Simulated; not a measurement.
# Quasiparticle gap of AgSbO3 (Fd-3m)

Aim: the quasiparticle gap of AgSbO3 (Fd-3m), starting from HSE06.

Program: the unnamed code. Level of theory: HSE06, then G0W0 on it, plane waves, PAW. Results are calculated unless marked as measured.

In doubt: masses and optical values from hybrid runs of this build are listed as unsure (step 3), which bears on the screening that GW takes from such a start; one-shot GW on d or f shells is unsure (step 3), so the values of those runs are not to be relied on.

**1. The structure**

The structure is cubic, space group Fd-3m (No. 227). The conventional cell has a = 10.244 Å, b = 10.244 Å, c = 10.244 Å, α = 90.00°, β = 90.00°, γ = 90.00°. Nearest to Ag lie 6 O at 2.56 Å. Nearest to Sb lie 6 O at 1.96 Å. O has 2 Sb at 1.96 Å and 2 Ag at 2.56 Å nearest. Farther neighbours and most contacts between anions are not listed.

The cell and positions come from the Crystallography Open Database and are kept as given unless a step says otherwise. Spin-orbit coupling is left out unless a step names it. The default PAW set here is soft_2. Its files were made with PBE.

**2. HSE06 levels on the mesh and at listed points**

HSE06 mixes in a quarter of exact exchange at short range.

This step: DFT, HSE06, plane waves, PAW.

input.yaml

```yaml
crystal:
  lattice:
    - [0.0, 5.12212, 5.12212]
    - [5.12212, 0.0, 5.12212]
    - [5.12212, 5.12212, 0.0]
  atoms:
    - { symbol: Ag, position: [0.125, 0.125, 0.125] }
    - { symbol: Ag, position: [0.625, 0.125, 0.125] }
    - { symbol: Ag, position: [0.125, 0.125, 0.625] }
    - { symbol: Ag, position: [0.125, 0.625, 0.125] }
    - { symbol: Sb, position: [0.625, 0.625, 0.625] }
    - { symbol: Sb, position: [0.125, 0.625, 0.625] }
    - { symbol: Sb, position: [0.625, 0.625, 0.125] }
    - { symbol: Sb, position: [0.625, 0.125, 0.625] }
    - { symbol: O, position: [0.551006, 0.948994, 0.948994] }
    - { symbol: O, position: [0.698994, 0.301006, 0.698994] }
    - { symbol: O, position: [0.948994, 0.551006, 0.551006] }
    - { symbol: O, position: [0.301006, 0.698994, 0.301006] }
    - { symbol: O, position: [0.948994, 0.551006, 0.948994] }
    - { symbol: O, position: [0.698994, 0.698994, 0.301006] }
    - { symbol: O, position: [0.551006, 0.948994, 0.551006] }
    - { symbol: O, position: [0.301006, 0.301006, 0.698994] }
    - { symbol: O, position: [0.698994, 0.301006, 0.301006] }
    - { symbol: O, position: [0.948994, 0.948994, 0.551006] }
    - { symbol: O, position: [0.301006, 0.698994, 0.698994] }
    - { symbol: O, position: [0.551006, 0.551006, 0.948994] }
kpoints:
  mp_grid: { grid: [4, 4, 4] }
  band_path:
    path:
      - [0.0, 0.0, 0.0]
      - [0.5, 0.0, 0.5]
      - [0.625, 0.25, 0.625]
      - [0.375, 0.375, 0.75]
      - [0.5, 0.5, 0.5]
      - [0.5, 0.25, 0.75]
    npoints: 1
hamiltonian:
  xc: hse06
scf:
  occupations: { method: fixed }
  n_extra_bands: 10
output:
  eigenvalues: true
```

The run is started by

```bash
$ dft run input.yaml --threads 24 --pin off --max-ram 82944MiB --backend cuda --events-out ev --progress --plain --runs-dir out --devices 1 --max-vram 78GiB
```

Numbers of over 12 decimals in the logs are rounded to 6 here.

The program printed:

```text
scf.n_extra_bands = 10 over 104 filled bands (N_el = 208.0): the run solves 114 bands
GPUs: using 1 of 1 available (devices: 1).
Engine: dft, aarch64-unknown-linux-gnu
Pseudopotentials: kind: paw
Pseudopotential: Ag, paw, valence charge 19, recommended cutoff 420 eV (normal), Ag.paw
Pseudopotential: Sb, paw, valence charge 15, recommended cutoff 420 eV (normal), Sb.paw
Pseudopotential: O, paw, valence charge 6, recommended cutoff 420 eV (normal), O.paw
Functional definition: HSE06
  parameter a = 0.25
  parameter omega = 0.11/bohr
  exchange = pbe_x - a*pbe_x_sr(omega) + a*exact_x_sr(omega)
  correlation = pbe_c
davidson cushion auto → on  (no smearing: the cushion is to keep the highest requested band from converging to the state above it; pin scf.eigensolver.cushion to override)
[...]
Crystal: 20 atoms, lattice volume = 268.769 Å³
Basis set: ecut = 420 eV, 5209 PW (Γ)
Bands: 114, of which v1, the nominal top of the filled ones, is band 104 counted from 1 (103 counted from 0)
Symmetry: 48 space group operations
Space group: Fd-3m (ITA 227), of the structure as read, at distance tolerance 6.5e-5 Å
k-points: 8 of 64
Non-local potential: Ag, projectors of the file, l = 0: 3, l = 1: 2, l = 2: 2, l = 3: 1
Non-local potential: Sb, projectors of the file, l = 0: 2, l = 1: 2, l = 2: 2, l = 3: 2
Non-local potential: O, projectors of the file, l = 0: 2, l = 1: 2, l = 2: 1
PAW form: soft (Blöchl's): semilocal exchange-correlation on the pseudo side does not see the compensation charge
PAW frozen core: Ag, regenerated for the run's functional, and the local potential with it (the file was generated under x = pbe(κ = 0.804, μ = 0.219515), c = pbe(β = 0.066725))
PAW frozen core: Sb, regenerated for the run's functional, and the local potential with it (the file was generated under x = pbe(κ = 0.804, μ = 0.219515), c = pbe(β = 0.066725))
PAW frozen core: O, regenerated for the run's functional, and the local potential with it (the file was generated under x = pbe(κ = 0.804, μ = 0.219515), c = pbe(β = 0.066725))
PAW one-centre angular grid: Ag, 590 points (default); XC on 96 Gauss nodes
PAW one-centre angular grid: Sb, 590 points (default); XC on 64 Gauss nodes
PAW one-centre angular grid: O, 110 points (default); XC on 96 Gauss nodes
Initial density: superposition of atomic densities (neutral atoms: chi_scale 0, normalization atom), corrected by the library's trained network
Initial wavefunctions: pseudopotential atomic-orbital guess
[...]
Functional: x = pbe(κ = 0.804, μ = 0.219515), c = pbe(β = 0.066725), warm-up for x = pbe(κ = 0.804, μ = 0.219515) + 0.25 (exact − pbe) at short range (hse, ω = 0.207870 Å⁻¹), c = pbe(β = 0.066725); HSE06 as pw.x's `hse` composes it (authors' and Libxc's form: `xc: wpbeh`)
SCF iter   1: F=—  HF=-63098.232607 eV  |F-HF|=—  |Δ(HF+E_count)|=         —  Δρ=2.87e-3  dr2=2.51e-2  ethr=1.77e-3  ⟨swp⟩=8.0  Hψ=3831  notcnv=0
preconditioner: auto → none  [insulator: Δε(μ)=0.498 eV  Ē_g=15.654 eV  n_scr=64 (ndim 8)  ℏωp=30.0 eV  f_vac=0.075]
SCF iter   2: F=—  HF=-63098.235924 eV  |F-HF|=—  |Δ(HF+E_count)|=   3.32e-3  Δρ=1.61e-3  dr2=4.69e-3  ethr=1.20e-5  ⟨swp⟩=5.2  Hψ=2998  notcnv=0  defer=2
[...]
SCF iter   5: F=-63098.235940 eV  HF=-63098.235932 eV  |F-HF|=7.66e-6  |Δ(HF+E_count)|=   8.30e-5  Δρ=5.84e-5  dr2=3.24e-6  ethr=1.52e-9  ⟨swp⟩=3.1  Hψ=4686  notcnv=0
SCF 1 stopped early in 5 iterations: F = -63098.235940 eV  dr2 = 3.24e-6
  greatest PAW one-centre occupation: 1.000 electrons in one spin orbital (limit 2), on the Ag atom at site 3 (counted from 0), in its partial waves of l = 0
[...]
hybrid outer 1: dexx = +1.089e-1 eV, tail = 4.74e-4 eV
[...]
SCF 3 converged in 4 iterations: F = -63126.762662 eV  dr2 = 4.73e-8
[...]
hybrid outer 2: dexx = +7.218e-6 eV, tail = 2.68e-7 eV, Δε = 2.09e-3 eV (about 6.69e-5 eV left of the loop's levels)
[...]
E_ewald      = -20713.684410
  E_core_change = -2.534060  (= ΣΔE_core)
  E_smearing   = -0.000000  (= −TS)
  E_closure    = -0.000000  (closes the sum)
  Σ components = -63126.762662   (vs F -63126.762662, Δ=0.00e0)
--- Band table (eV; the first three rows and the last of 8) ---
  k-point 0: bands = ["-84.6166", "-84.6163", "-84.6163", "-84.6163", "-47.0028", "-46.9951", "-46.9951", "-46.9951", "-46.7954", "-46.7954", "-46.7944", "-46.7944", "-46.7944", "-46.7923", "-46.7923", "-46.7923", "-22.3105", "-22.3105", "-22.2433", "-22.2433", "-22.2433", "-22.0808", "-22.0808", "-22.0808", "-21.9034", "-21.8752", "-21.8752", "-21.8752", "-21.8600", "-21.8600", "-21.8600", "-21.8430", "-21.8430", "- [...]
  k-point 1: bands = ["-84.6166", "-84.6163", "-84.6163", "-84.6163", "-47.0020", "-46.9959", "-46.9951", "-46.9951", "-46.7953", "-46.7953", "-46.7944", "-46.7943", "-46.7943", "-46.7927", "-46.7927", "-46.7923", "-22.2975", "-22.2975", "-22.2421", "-22.2313", "-22.2313", "-22.1068", "-22.1068", "-22.0808", "-21.9000", "-21.8764", "-21.8738", "-21.8738", "-21.8625", "-21.8586", "-21.8586", "-21.8459", "-21.8459", "- [...]
  k-point 2: bands = ["-84.6165", "-84.6163", "-84.6163", "-84.6163", "-47.0009", "-46.9970", "-46.9951", "-46.9951", "-46.7951", "-46.7951", "-46.7944", "-46.7939", "-46.7939", "-46.7932", "-46.7932", "-46.7923", "-22.2869", "-22.2869", "-22.2409", "-22.1997", "-22.1997", "-22.1502", "-22.1502", "-22.0808", "-21.8954", "-21.8787", "-21.8723", "-21.8723", "-21.8649", "-21.8547", "-21.8547", "-21.8516", "-21.8516", "- [...]
  k-point 7: bands = ["-84.6164", "-84.6164", "-84.6163", "-84.6163", "-46.9990", "-46.9990", "-46.9951", "-46.9951", "-46.7948", "-46.7948", "-46.7943", "-46.7943", "-46.7935", "-46.7935", "-46.7929", "-46.7929", "-22.2695", "-22.2695", "-22.2312", "-22.2312", "-22.1688", "-22.1688", "-22.1286", "-22.1286", "-21.8872", "-21.8872", "-21.8710", "-21.8710", "-21.8598", "-21.8598", "-21.8538", "-21.8538", "-21.8481", "- [...]
```

Elapsed: 22 s, on 1 × NVIDIA GB200 (shared by 2 runs) with 24 threads of Arm Neoverse V2, shared host; peak memory 2.8 GiB.

The column dr2 measures how far the density is from self-consistency, as an energy; F and HF (Harris–Foulkes) agree once it is small.

Numbers from this step:

```yaml
gap: 2.211 eV
valence_top_at: L
conduction_bottom_at: Γ
least_direct_gap: 2.223 eV
exact_exchange_fraction: 0.25
```

Over mesh and listed points the gap is 2.211 eV, from k = (0.500, 0.500, 0.500) to k = Γ. The least direct gap found is 2.223 eV, at k = Γ.

**3. G0W0 on the 2×2×2 mesh**

G0W0 replaces the xc potential by a self-energy built once from the orbitals of the start. Levels are corrected in the window of bands that the input names, at points of the mesh.

This step: G0W0 on HSE06, plane waves, PAW.

Changes to input.yaml since step 2:

```diff
@@ -27,12 +27,3 @@
 kpoints:
-  mp_grid: { grid: [4, 4, 4] }
-  band_path:
-    path:
-      - [0.0, 0.0, 0.0]
-      - [0.5, 0.0, 0.5]
-      - [0.625, 0.25, 0.625]
-      - [0.375, 0.375, 0.75]
-      - [0.5, 0.5, 0.5]
-      - [0.5, 0.25, 0.75]
-    npoints: 1
+  mp_grid: { grid: [2, 2, 2] }
 hamiltonian:
@@ -41,4 +32,7 @@
   occupations: { method: fixed }
-  n_extra_bands: 10
-output:
-  eigenvalues: true
+gw:
+  n_empty_bands: 420
+  ecut_chi: 78
+  qp_bands: [v4, c4]
+  qp_kpoints: band_edges
+  screening: { model: contour_deformation }
```

The program printed:

```text
GPUs: using 1 of 1 available (devices: 1).
[...]
Crystal: 20 atoms, lattice volume = 268.769 Å³
Basis set: ecut = 420 eV, 5209 PW (Γ)
Bands: 125, of which v1, the nominal top of the filled ones, is band 104 counted from 1 (103 counted from 0)
[... 1 set-up line as in the run before ...]
[...]
k-points: 3 of 8
[...]
SCF iter   1: F=—  HF=-63098.181537 eV  |F-HF|=—  |Δ(HF+E_count)|=         —  Δρ=3.01e-3  dr2=2.82e-2  ethr=1.77e-3  ⟨swp⟩=9.0  Hψ=1622  notcnv=0
[...]
SCF iter   2: F=—  HF=-63098.179469 eV  |F-HF|=—  |Δ(HF+E_count)|=   2.07e-3  Δρ=1.69e-3  dr2=5.11e-3  ethr=1.36e-5  ⟨swp⟩=5.0  Hψ=1155  notcnv=0
[...]
SCF iter   5: F=-63098.179357 eV  HF=-63098.179350 eV  |F-HF|=7.52e-6  |Δ(HF+E_count)|=   7.38e-5  Δρ=5.89e-5  dr2=3.57e-6  ethr=1.72e-9  ⟨swp⟩=3.3  Hψ=1901  notcnv=0
SCF 1 stopped early in 5 iterations: F = -63098.179357 eV  dr2 = 3.57e-6
[...]
Exchange kernel: α = 0.2500, screened, ω = 0.2079 Å⁻¹, Wigner–Seitz truncation, v(0) = 1008.8621 eV·Å³, q-mesh 2×2×2, nearest image of the exchange supercell L = 14.49 Å, pair-density grid 32×32×32, without the augmentation charges, whose exchange is taken in its separable form by FFT convolution over the k-point mesh (sized by the pseudopotential files, 40×40×40 at the most), smooth part of the exact exchange by density-matrix convolution in up to 1.99 GiB of GPU memory as planned if the GPU has room (build and FFT work areas not counted)
Frozen-core exchange: fock
[...]
hybrid outer 1: dexx = +9.912e-2 eV, tail = 4.09e-4 eV
[...]
SCF 3 converged in 4 iterations: F = -63126.728515 eV  dr2 = 3.88e-8
[...]
guard bands above this table: 12 of the run's 125 bands. The solve was not asked for them (output.publish_guard_bands: true or output.eigenvalues: true publishes all)
--- G₀W₀: contour deformation, 6 samples at zero and on the imaginary axis and 2 off it, 8 q-points, 420 empty bands' worth ---
  eigenvalues of the whole cell's RPA ε∞ on this k-mesh (on a slab, of 1 + 4πα/V) = 3.5690, 3.5690, 3.5690; static W/v taken at q = 0 is 0.280191
  gw.qp_kpoints: band_edges: 3 of 3 stored k-points solved, in 1 pass; an edge of the gap read off the rows below is read off those points alone
    ik  band        ε_KS         Σx   Σc(E_QP)       V_xc       Z   E_QP_lin       E_QP  E_QP is
     0   101      8.3619   -31.9864     4.6010   -27.5118  0.7944     8.4882     8.4884  root
     0   102      8.4201   -31.6637     4.8319   -26.9870  0.7915     8.5750     8.5753  root
     0   103      8.4201   -31.6637     4.8319   -26.9870  0.7915     8.5750     8.5753  root
     0   104      8.4201   -31.6637     4.8319   -26.9870  0.7915     8.5750     8.5753  root
     0   105     10.6502   -12.8829    -3.3076   -16.9180  0.8468    11.3813    11.3779  root
     0   106     12.9198    -4.3482    -3.5332    -8.0183  0.8533    13.0569    13.0567  root
     0   107     13.3378   -12.3932    -3.5531   -16.8646  0.8365    14.2633    14.2561  root
     0   108     15.8080   -10.2987    -4.2243   -15.3505  0.8259    16.6438    16.6355  root
     1   101      8.3167   -31.7742     4.6381   -27.2768  0.7935     8.4571     8.4574  root
     1   102      8.3225   -32.1327     4.7283   -27.5199  0.7928     8.4379     8.4381  root
     1   103      8.3225   -32.1327     4.7283   -27.5199  0.7928     8.4379     8.4381  root
     1   104      8.4321   -31.4000     4.8183   -26.7562  0.7913     8.6063     8.6067  root
     1   105     12.8232   -10.9932    -3.3815   -15.0823  0.8382    13.5347    13.5307  root
     1   106     12.9235   -11.6988    -3.1638   -15.5723  0.8330    13.6375    13.6332  root
     1   107     13.7686   -11.5279    -3.4782   -15.8428  0.8339    14.6117    14.6053  root
     1   108     14.8386   -14.4865    -3.7436   -19.4532  0.8252    16.0748    16.0616  root
     2   101      8.2692   -31.1566     4.7275   -26.5894  0.7914     8.4292     8.4296  root
     2   102      8.2692   -31.1566     4.7275   -26.5894  0.7914     8.4292     8.4296  root
     2   103      8.3966   -31.8202     4.7113   -27.2590  0.7929     8.5464     8.5468  root
     2   104      8.3966   -31.8202     4.7113   -27.2590  0.7929     8.5464     8.5468  root
     2   105     13.1148   -10.9397    -3.2890   -14.9039  0.8347    13.7940    13.7900  root
     2   106     13.1148   -10.9397    -3.2890   -14.9039  0.8347    13.7940    13.7900  root
     2   107     14.2415   -13.9896    -3.6492   -18.7702  0.8290    15.3851    15.3730  root
     2   108     14.2415   -13.9896    -3.6492   -18.7702  0.8290    15.3851    15.3730  root
```

The job ended after 15 s (1 × NVIDIA GB200 (shared by 2 runs) with 24 threads; peak memory 2 GiB).

This step gave:

```
bands summed                                    : 524
RPA ε∞ on this mesh (eigenvalues)               : 3.569, 3.569, 3.569
plane waves in the screening matrix             : 411
q-points in the mesh                            : 8
G0W0 gap over the corrected points              : 2.771 eV
k of the valence top                            : 0, 0, -0.5
k of the conduction bottom                      : 0, 0, 0
starting gap on the mesh                        : 2.218 eV
Z at the valence top                            : 0.7913
Z at the conduction bottom                      : 0.8468
least direct G0W0 gap over the corrected points : 2.803 eV
```

Over all 3 irreducible mesh points the G0W0 gap is 2.771 eV, from k = (0.000, 0.000, -0.500) to k = Γ. The HSE06 gap of this run on the mesh is 2.218 eV. The two states that bound the G0W0 gap lie that far apart at the start, so the correction of the gap is 2.771 − 2.218 = +0.553 eV. The start of this run differs from the step before in mesh (4×4×4 and 2×2×2).

Labels follow the order of the start: v1 is the top filled band, c1 the lowest empty one; levels that stay degenerate share a row, the window can cut a multiplet, doubted levels are not marked in this list, bands outside the window were not corrected, and the list may be a part of the corrected levels. Levels before and after the correction, in eV, zero at the valence-band top of each column:

|  | conduction bottom | valence top |
| --- | --- | --- |
| HSE06 | 2.22 | 0.00 |
| G0W0 | 2.77 | 0.00 |

|  | level | occupation | energy (eV) |
| --- | --- | --- | --- |
| HSE06 | Γ v3-v1 | 2 | -0.012 |
| HSE06 | Γ c1 | 0 | 2.218 |
| HSE06 | Γ c2 | 0 | 4.488 |
| HSE06 | Γ c3 | 0 | 4.906 |
| HSE06 | (0 0 -0.5) v3-v2 | 2 | -0.110 |
| HSE06 | (0 0 -0.5) v1 | 2 | 0.000 |
| HSE06 | (0 0 -0.5) c1 | 0 | 4.391 |
| HSE06 | (0 0 -0.5) c2 | 0 | 4.491 |
| HSE06 | (0 0 -0.5) c3 | 0 | 5.336 |
| G0W0 | Γ v3-v1 | 2 | -0.031 |
| G0W0 | Γ c1 | 0 | 2.771 |
| G0W0 | Γ c2 | 0 | 4.450 |
| G0W0 | Γ c3 | 0 | 5.649 |
| G0W0 | (0 0 -0.5) v3-v2 | 2 | -0.169 |
| G0W0 | (0 0 -0.5) v1 | 2 | 0.000 |
| G0W0 | (0 0 -0.5) c1 | 0 | 4.924 |
| G0W0 | (0 0 -0.5) c2 | 0 | 5.026 |
| G0W0 | (0 0 -0.5) c3 | 0 | 5.999 |

The parts of the quasiparticle energy for the two states that bound the G0W0 gap, in eV on the run's own scale (QP = start + Σx + Σc − Vxc, with Σc at the quasiparticle energy):

| edge | k | band | start | Σx | Σc | Vxc | Z | QP |
| --- | --- | --- | --- | --- | --- | --- | --- | --- |
| valence top | (0.000, 0.000, -0.500) | 104 | 8.432 | −31.400 | 4.818 | −26.756 | 0.791 | 8.607 |
| conduction bottom | Γ | 105 | 10.650 | −12.883 | −3.308 | −16.918 | 0.847 | 11.378 |

For a hybrid start, Vxc holds its share of exact exchange.

**4. Side by side**

Each gap is the least one over the points named; times are wall times on shared hosts, not benchmarks. A G0W0 time includes the run's own self-consistent start. Runs with listed points see these and the mesh alone, so an edge that moves elsewhere is missed. Symmetry makes (0.500, 0.500, 0.500) and (0.000, 0.000, -0.500) one point.

| level | mesh | files, cutoff | bands summed, screening | points | gap (eV) | valence top | conduction bottom | least direct gap (eV) | time |
| --- | --- | --- | --- | --- | --- | --- | --- | --- | --- |
| HSE06 | 4×4×4 | soft_2 PAW, 420 eV | - | mesh and listed points | 2.211 | (0.500, 0.500, 0.500) | Γ | 2.223 | 22 s |
| G0W0@HSE06 | 2×2×2 | soft_2 PAW, 420 eV | 524, 78 eV | all 3 irreducible mesh points | 2.771 | (0.000, 0.000, -0.500) | Γ | 2.803 | 15 s |

**5. Summary of results**

| Property | Result |
| --- | --- |
| HSE06 gap over mesh and listed points | 2.211 eV, from k = (0.500, 0.500, 0.500) to k = Γ |
| G0W0@HSE06 gap over all 3 irreducible mesh points | 2.771 eV, from k = (0.000, 0.000, -0.500) to k = Γ |
| GW settings | 2×2×2 mesh, 420 empty bands, screening to 78 eV |
| known limits | finite bands, screening cutoff and k mesh; no spin-orbit coupling in G0W0; d shells not analysed |

What this shows: Over all 3 irreducible mesh points the G0W0 gap is 2.771 eV, from k = (0.000, 0.000, -0.500) to k = Γ. The HSE06 gap of this run on the mesh is 2.218 eV. The two states that bound the G0W0 gap lie that far apart at the start, so the correction of the gap is 2.771 − 2.218 = +0.553 eV. The valence state moves by 8.607 − 8.432 = +0.175 eV and the conduction state by 11.378 − 10.650 = +0.728 eV, on the run's own scale; how far single levels stand from their limit in bands is not shown. Both edges that HSE06 shows over mesh and listed points lie at k points where levels were corrected. Levels at other points were not corrected, so a lower G0W0 gap elsewhere in the zone is not ruled out. No second run with other bands and screening cutoff is shown, so the distance to the basis limit is not known. On another start, G0W0@LDA runs of this series (2×2×2 mesh, soft_2 PAW; not shown as steps) give 2.063 eV with 252 bands and 39 eV, 1.861 eV with 524 bands and 78 eV and 1.958 eV with 1008 bands and 130 eV. G0W0 on other starts in this series, not shown as steps and not all at these settings: 1.861 eV on LDA (2×2×2, soft_2 PAW, 524 bands, 78 eV) and 3.006 eV on PBE0 (2×2×2, soft_2 PAW, 524 bands, 78 eV). Two runs of this series at another level, not shown as steps, test spin-orbit coupling. LDA+SOC against LDA: 0.244 − 0.366 = −0.122 eV, with the same mesh, set of files (read in its fully relativistic form for the spin-orbit run) and cutoff, and both edges at the same k points. The spin-orbit run sees mesh and listed points alone, so its gap is an upper bound: the coupling can move an edge off these points, and the change over the zone, its sign included where it is small, is not known. What spin-orbit coupling does to the G0W0 levels was not computed, so no sum with the G0W0 gap is formed. The G0W0 runs are scalar-relativistic. One-shot GW is known to converge slowly in bands for compounds with shallow d shells. The cell holds Ag; the filling of the d shell and its place against the gap were not analysed here. No pair of G0W0 runs that differ in the mesh alone is shown (2×2×2 is a supercell whose nearest images lie 14 Å apart), so the error from the mesh is not known here. G0W0 is shown with one set of atomic data (soft_2 PAW), so the error from the files is not known here.

[Paths, hosts, dates, memory and timing lines, banners, echoed tables and standing remarks are left out of the program output.]

[Logs are printed without paths, hosts, clocks, repeated set-up lines and the standing remarks that a program may print on its own settings, such as how far it seeks lower states.]

[Runs of the session that timed out or met a known fault of the program may be left out.]

[Cells called generated may have been cut or substituted from an entry of the Crystallography Open Database or the Materials Project.]

[Hosts, paths, dates, database ids (printed as entryN), source tags and the programs' standing remarks are cut or masked in the printed files.]

[Where an RPA ε∞ is given, it is that of the G0W0 mesh and is not shown converged in it. Names of k-points follow the symmetry that the program found, which can be lower than the space group named. Band edges on a path are those of the sampled points; other points can move an edge, and change direct to indirect where valleys lie close.]

[Hybrid gaps are those of their k-mesh and are not shown converged in it.]
